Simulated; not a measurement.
# Cost against accuracy in the optics of MnSO (model structure)

Settings are changed, step by step, from a base run on MnSO (model structure). The cell was made here by substitution or stacking, whether or not such a phase is known.

Method: DFT, PBE, plane-wave PAW, default files, scalar-relativistic, independent-particle optical response without local fields.

### 1. The structure

The cell holds 3 atoms: 1 Mn, 1 S and 1 O. Its edges and angles: a = 3.227 Å, b = 3.227 Å, c = 28.085 Å, α = 90.0°, β = 90.0°, γ = 60.0°. The O of the upper face replaced by S in a single layer of MnO2. Vacuum lies along c. The height across the vacuum is the one that the program set for its solve, not the one typed.

### 2. Relaxation

The structure was built or cut out here, so it is relaxed before any spectrum is computed.

This step: DFT, PBE, plane-wave PAW, default files, scalar-relativistic, relaxation.

input.yaml

```yaml
crystal:
  lattice:
    - [3.22689228, 0.0, 0.0]
    - [1.61344614, 2.7945707, 0.0]
    - [0.0, 0.0, 17.89689073]
  atoms:
    - { symbol: Mn, position: [0.66666667, 0.66666667, 0.5], spin: 4.0 }
    - { symbol: S, position: [0.0, 0.0, 0.55985891] }
    - { symbol: O, position: [0.33333333, 0.33333333, 0.44014109] }
  periodic: [true, true, false]
magnetization:
  spin_polarized: true
kpoints:
  mp_grid: { grid: [9, 9, 1] }
scf:
  occupations: { method: fermi_dirac, width: 0.05 }
hamiltonian:
  xc: pbe
  pseudopotentials: { kind: paw }
output:
  forces: true
  stress: true
relax:
  f_tol: 0.02
  max_steps: 50
  cell: {}
```

On the command line:

```
dft run input.yaml --threads 4 --pin off --max-ram 8192MiB --backend cpu --events-out ev --progress --plain --runs-dir out
```

Numbers of over 12 decimals in the logs are rounded to 6 here.

Log:

```text
[...]
F+E_penalty+E_count = -5368.87839695 eV   max|allowed force component| = 6.900e-4 eV/Å   (the final SCF, on the basis selected at the relaxed cell)
  cell:  # Å, volume = 231.0960 Å³
    - [3.082425, 0, 0]
    - [1.541212, 2.669458, 0]
    - [0, 0, 28.085153]
  atoms:
    - { symbol: Mn, position: [0.666667, 0.666667, 0.311327] }
    - { symbol: S, position: [0, 0, 0.363247] }
    - { symbol: O, position: [0.333333, 0.333333, 0.281281] }
[key lines of the parts left out:]
SCF converged after 8 iterations
Magnetization: 3.0016 μB (15.0008 up, 11.9992 down)
Free energy (F): -5368.878397 eV
Fermi energy:    -6.072309 eV
P = ½ c Tr σ = -0.0065 N/m
```

Wall time 18 s (4 threads of Intel Xeon 6975P-C (Granite Rapids), shared host); peak memory 0.63 GiB; 65 s of CPU time.

With the open boundary the program solves in a cell lengthened to 28.1 Å along the normal; volumes below are of that cell.

The steps of the relaxation:

```
step  energy less that of the first step (eV)  largest force component (eV/Å)  volume (Å³)
   1                                   0.0000                          5.3742       253.27
   2                                  -0.7745                          2.2792       246.31
   3                                  -0.9069                          1.2470       241.06
   4                                  -0.9675                          0.4300       229.70
   5                                  -0.9749                          0.0621       231.77
   6                                  -0.9753                          0.0069       231.44
  7*                                  -0.9707                          0.0078       231.44
   8                                  -0.9709                          0.0007       231.10
  9*                                  -0.9708                          0.0007       231.10
```

Relaxation steps marked * repeat the geometry before them on a plane-wave basis chosen anew for their cell, so energy and pressure can jump there.

Forces are held to the 6 operations that the run works with; a distortion that breaks them can't arise in this run.

```
cell as run  before  after  change
      a (Å)   3.227  3.082  -4.5 %
      b (Å)   3.227  3.082  -4.5 %
```

The atoms that moved most (Å, along periodic axes as changes of fractional coordinates times the final cell, across vacuum about the mean position):

```
atom     dx     dy      dz  length
 Mn1  0.000  0.000  -0.205   0.205
  S2  0.000  0.000   0.182   0.182
  O3  0.000  0.000   0.023   0.023
```

Final coordinates:

```cif
data_structure
_symmetry_space_group_name_H-M 'P 1'
_symmetry_Int_Tables_number 1
_cell_length_a 3.0824
_cell_length_b 3.0824
_cell_length_c 28.0852
_cell_angle_alpha 90.000
_cell_angle_beta 90.000
_cell_angle_gamma 60.000
_cell_volume 231.10
loop_
_atom_site_label
_atom_site_type_symbol
_atom_site_fract_x
_atom_site_fract_y
_atom_site_fract_z
_atom_site_occupancy
Mn1 Mn 0.66667 0.66667 0.31133 1
S2 S 0.00000 0.00000 0.36325 1
O3 O 0.33333 0.33333 0.28128 1
```

The relaxation ends with a largest force component of 6.9e-4 eV/Å.

### 3. Spectrum

With the density converged, the vertical transitions are summed over the zone.

This step: DFT, PBE, plane-wave PAW, default files, scalar-relativistic, independent-particle optical response without local fields.

input.yaml

```yaml
crystal:
  lattice:
    - [3.0824248416, 0.0, 0.0]
    - [1.5412124208, 2.6694582181, 0.0]
    - [0.0, 0.0, 28.0851534859]
  atoms:
    - { symbol: Mn, position: [0.6666666667, 0.6666666667, 0.3113270334], spin: 4.0 }
    - { symbol: S, position: [0.0, 0.0, 0.3632468899] }
    - { symbol: O, position: [0.3333333333, 0.3333333333, 0.2812811376] }
  periodic: [true, true, false]
magnetization:
  spin_polarized: true
kpoints:
  mp_grid: { grid: [10, 10, 1] }
scf:
  occupations: { method: gaussian, width: 0.02 }
hamiltonian:
  xc: pbe
  pseudopotentials: { kind: paw }
output:
  optics:
    e_range: [0, 10]
    de: 0.05
    sigma: 0.05
    nscf_kmesh: { grid: [18, 18, 1] }
    bands: { spectra_wanted_up_to: 10 }
```

Log:

```text
[...]
Crystal: 3 atoms, lattice volume = 231.096 Å³
Basis set: ecut = 420 eV, 4461 PW (Γ)
Bands: 20, of which v1, the nominal top of the filled ones, is band 14 counted from 1 (13 counted from 0)
[...]
k-points: 14 of 100 (time reversal used)
[...]
SCF 1 converged in 20 iterations: F = -5368.878778 eV  dr2 = 2.69e-13
[...]
SCF converged after 20 iterations
Magnetization: 3.0000 μB (15.0000 up, 12.0000 down)
[...]
Free energy (F): -5368.878778 eV
[...]
Fermi energy:    -6.046586 eV
[...]
(head of the table of spectra)
# eps_inf(xx yy zz) = 4.351766 4.351766 2.258343
# eps_inf_bands = all
# eps_inf_summed_bands(xx yy zz) = 4.306776 4.306776 2.207374
# eps_inf_completed(xx yy zz) = 4.351766 4.351766 2.258343
# k_sum = mesh_cells
# eps2_relative_error = 0.0006
# eps_inf_relative_error = 0.0041
# f_sum_n_eff(xx yy zz) = 11.658583 11.658583 10.884831 of n_electrons = 27.000000
# f_sum_n_eff_momentum_only(xx yy zz) = 10.873057 10.873057 10.442585
# n_bands = 33
# n_bands_set_by = photon_energy
# valid_up_to_ev = 14.024663
# evaluated_top_ev = 97.200000
# all_electron_strengths = true
# band_completion = completed
# lanczos_steps = 10
# wanted_up_to_ev = 10.000000
# change_inside_cells = 0.0008 (estimated)
```

The job ended after 24 s (4 threads; peak memory 1.2 GiB).

Read-outs, printed or worked out from the files:

- magnetization: 3 μB
- absolute magnetization: 3.207 μB
- site moments: 2.513, -0.06840, 0.1710 μB
- static polarisability along x: 7.491 Å
- onset (0.5 % absorbance, or the direct gap if higher): 0.7407 eV
- strongest absorbance peak: 3.954 eV
- peak absorbance: 16.03 %
- least direct gap on the mesh: 0.7407 eV
- bands summed: 33
- spectra valid up to: 14.02 eV
- program's estimate of the k-sum error in Im epsilon: 0.06 %
- electrons in the f-sum: 11.66

The absorbance of the free sheet, E ∥ x or y has structure finer than the step of the table below, so its rows give means over 0.5 eV, whole bins alone (the curve runs from 0 to 10 eV). Peaks (eV: height): 1.50: 9.24, 2.75: 11.7, 3.35: 13.2, 3.65: 11.0, 3.95: 16.0, 4.70: 11.8, 6.25: 6.84.

The absorbance of the free sheet, E ∥ x or y by photon energy; means over each step:

```
photon energy (eV)  absorbance of the free sheet, E ∥ x or y (%)
               0.5                                        0.0876
               1.0                                          2.17
               1.5                                          6.97
               2.0                                          6.55
               2.5                                          9.32
               3.0                                          7.95
               3.5                                          10.5
               4.0                                          11.8
               4.5                                          10.6
               5.0                                          8.67
               5.5                                          5.08
               6.0                                          5.95
               6.5                                          5.74
               7.0                                          4.76
               7.5                                          3.17
               8.0                                          2.45
               8.5                                          2.25
               9.0                                          4.62
               9.5                                          8.74
```

### 4. Sum at the mesh points, 17×17×1

How good is the plain sum over mesh points?

Edit input.yaml of step 3 so:

```diff
@@ -24,3 +24,4 @@
     sigma: 0.05
-    nscf_kmesh: { grid: [18, 18, 1] }
+    nscf_kmesh: { grid: [17, 17, 1] }
+    kdotp_interpolation: "off"
     bands: { spectra_wanted_up_to: 10 }
```

Log:

```text
[...]
Crystal: 3 atoms, lattice volume = 231.096 Å³
Basis set: ecut = 420 eV, 4461 PW (Γ)
Bands: 20, of which v1, the nominal top of the filled ones, is band 14 counted from 1 (13 counted from 0)
[...]
k-points: 14 of 100 (time reversal used)
[...]
SCF 1 converged in 20 iterations: F = -5368.878778 eV  dr2 = 2.69e-13
[...]
SCF converged after 20 iterations
Magnetization: 3.0000 μB (15.0000 up, 12.0000 down)
[...]
Free energy (F): -5368.878778 eV
[...]
Fermi energy:    -6.046586 eV
[...]
(head of the table of spectra)
# eps_inf(xx yy zz) = 4.385461 4.385461 2.258204
# eps_inf_bands = all
# eps_inf_summed_bands(xx yy zz) = 4.340485 4.340485 2.207107
# eps_inf_completed(xx yy zz) = 4.385461 4.385461 2.258204
# k_sum = mesh_points (output.optics.kdotp_interpolation: off)
# eps_inf_relative_error = 0.0163
# f_sum_n_eff(xx yy zz) = 11.660078 11.660078 10.879343 of n_electrons = 27.000000
# f_sum_n_eff_momentum_only(xx yy zz) = 10.876109 10.876109 10.436999
# n_bands = 33
# n_bands_set_by = photon_energy
# valid_up_to_ev = 14.070621
# evaluated_top_ev = 97.050000
# all_electron_strengths = true
# band_completion = completed
# lanczos_steps = 10
# wanted_up_to_ev = 10.000000
```

The job ended after 16 s (4 threads; peak memory 0.97 GiB; 60 s of CPU time).

Read-outs, printed or worked out from the files:

- static polarisability along x: 7.566 Å
- spectra valid up to: 14.07 eV

The sum runs over mesh points 0.14 Å⁻¹ apart with no interpolation, so peaks are partly noise of the mesh and static values carry its error.

The absorbance of the free sheet has structure finer than the step of the table below, so its rows give means over 0.25 eV, whole bins alone (the curve runs from 0 to 10 eV). Peaks (eV: height): base run 1.500: 9.24, 2.750: 11.7, 3.350: 13.2, 3.650: 11.0, 3.950: 16.0, 4.700: 11.8, 6.250: 6.84; sum at the mesh points, 17×17×1 1.400: 13.0, 2.700: 14.1, 3.350: 14.8, 3.900: 14.9, 4.150: 13.7, 4.650: 12.8, 9.950: 11.9.

The runs together. The absorbance of the free sheet by photon energy; means over each step:

```
photon energy (eV)  base run (%)  sum at the mesh points, 17×17×1 (%)
              0.25             0                                    0
              0.50        4.8e-4                              0.00521
              0.75          1.10                                 1.08
              1.00          2.08                                 2.23
              1.25          4.06                                 4.02
              1.50          8.10                                 7.27
              1.75          6.69                                 7.55
              2.00          6.58                                 6.38
              2.25          6.38                                 6.44
              2.50          9.54                                 9.02
              2.75          10.7                                 11.0
              3.00          6.45                                 6.21
              3.25          10.7                                 10.8
              3.50          10.2                                 10.7
              3.75          9.10                                 8.78
              4.00          13.5                                 13.0
              4.25          11.0                                 11.3
              4.50          10.2                                 10.1
              4.75          10.7                                 10.7
              5.00          8.75                                 8.93
              5.25          6.39                                 6.18
              5.50          4.97                                 4.97
              5.75          5.18                                 5.45
              6.00          5.79                                 5.60
              6.25          6.44                                 6.50
              6.50          5.88                                 5.76
              6.75          5.29                                 5.42
              7.00          5.04                                 4.94
              7.25          3.15                                 3.16
              7.50          3.28                                 3.37
              7.75          2.98                                 2.86
              8.00          2.52                                 2.72
              8.25          1.70                                 1.56
              8.50          2.06                                 2.16
              8.75          3.93                                 3.98
              9.00          4.31                                 3.42
              9.25          6.43                                 7.77
              9.50          9.44                                 8.41
              9.75          8.64                                 8.73
```

The static polarisability goes from 7.49 to 7.57 Å and the least direct gap stays at 0.741 eV, in 67 % of the base run's time.

### 5. Outcome

```yaml
static_polarisability_along_x: 7.49 Å
onset_0p5_absorbance_or_the_direct_gap_if_higher: 0.741 eV
strongest_absorbance_peak: 3.95 eV
peak_absorbance: 16.0 %
```

What this shows: The static polarisability moves in “sum at the mesh points, 17×17×1” (+1 %). In the base run the highest peak of the absorbance is 16.0 % of normally incident light, at 3.95 eV (E ∥ x, up to 10 eV). Excitons and phonon-assisted transitions are missing, and so are local fields; PBE gaps are as a rule too small, which pulls the onset down and the polarisability up. In the base run ε includes the program's bounded estimate of what the bands above those summed add. The magnetic state comes from one start and need not be the lowest. In the base run the cell is 28.1 Å high, and the in-plane polarisability is (ε − 1) times that height over 4π; a run in another cell uses its own height.

[Logs are printed without paths, hosts, clocks, repeated set-up lines and the standing remarks that a program may print on its own settings, such as how far it seeks lower states.]

[Hosts, paths, dates, database ids (printed as entryN), source tags and the programs' standing remarks are cut or masked in the printed files.]
